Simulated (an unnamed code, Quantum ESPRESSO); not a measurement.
## CaF2 (fluorite): bulk modulus from a few volumes

How stiff is fluorite CaF2 under hydrostatic load? Each row scales the relaxed cell evenly and relaxes the atoms. The phase is followed to these pressures whether or not it stays the stable one.

Calculated with Quantum ESPRESSO 7.5, PBEsol, GBRV 1.5 ultrasoft potentials, cutoff 680 eV, Fermi–Dirac smearing 0.02 eV, k-mesh 9×9×9, no spin polarisation, no spin-orbit coupling.

Reference cell, relaxed at zero pressure with PBEsol (Fm-3m): a = 3.8320 Å, b = 3.8320 Å, c = 3.8320 Å, α = 60.00°, β = 60.00°, γ = 60.00°.

```
atom       x       y       z
  Ca  0.0000  0.0000  0.0000
   F  0.2500  0.2500  0.2500
   F  0.7500  0.7500  0.7500
```

```csv
V (Å³/atom),V/V0,P (GPa),E − E0 (meV/atom)
12.4674,0.9400,6.163,14.6
12.9979,0.9800,1.839,1.5
13.5285,1.0200,−1.641,1.3
13.7937,1.0400,−3.108,5.3
14.0590,1.0600,−4.429,11.5
```

V0 = 13.2632 Å³ an atom, where the residual pressure P0 is +0.005 GPa. **Question.** Fit the Birch–Murnaghan law and give the pressure and the energy at V = 12.7327 Å³ an atom, a row left out above.

With the Eulerian strain f = ½[(V0/V)^(2/3) − 1] and F = (P − P0)/[3f(1 + 2f)^(5/2)], the third-order law is the line F = B0 + (3/2) B0 (B′ − 4) f.

```csv
f,F (GPa)
0.02106,87.93
0.00678,87.17
−0.00656,86.47
−0.01290,85.85
−0.01905,85.49
```

A straight line through the 5 rows: the means are −0.002134 for f and 86.582 for F, Σ(Δx)² = 0.001039 and ΣΔxΔy = 0.06336, so the slope is 0.06336/0.001039 = 60.974 and the intercept 86.582 − (60.974)(−0.002134) = 86.712.

Hence B0 = 86.7 GPa and B′ = 4 + (61.0)/(1.5 × 86.7) = 4.47. For the withheld volume f = 0.01379, F = 87.55 GPa and P = 3.88 GPa. The run itself gives 3.87 GPa, so the estimate misses by 0.01 GPa, a rounding's worth.

Integrating the same law gives E − E0 = (9/2) B0 V0 f²[1 + (B′ − 4) f] + P0(V0 − V), with 1 GPa Å³ = 6.2415 meV: 6.2 meV an atom. The run itself gives 6.3 meV, so the estimate misses by 0.1 meV, a rounding's worth.

The same fit over all rows at other levels or in other programs gives B0 = 87 GPa with PBEsol (unnamed code).

Measured volume: 13.588 Å³ an atom (doi:10.1107/S1600576714003379, 298 K), so V0 is −2.4 % off. A stiffness follows the volume as d ln B/d ln V = −B′, which moves B0 by about −10 % when it is taken at the measured volume.

The calculation is for a static lattice, while measurements hold thermal and zero-point motion.

Measured cost of this study's runs, whether or not they are used above (PBEsol, CaF2, 3 atoms, k-mesh 9×9×9), on shared hosts:

| program | run | cutoff | hardware | runs | wall time |
| --- | --- | --- | --- | --- | --- |
| unnamed code | cell relaxation | 600 eV | 8 threads of Arm Neoverse V1 | 1 | 1.6 s |
| unnamed code | relaxation of atoms and bands | 600 eV | 8 threads of Arm Neoverse V1 | 7 | 1.3 to 1.7 s each |

[Logs are printed without paths, hosts, clocks, repeated set-up lines and the standing remarks that a program may print on its own settings, such as how far it seeks lower states.]
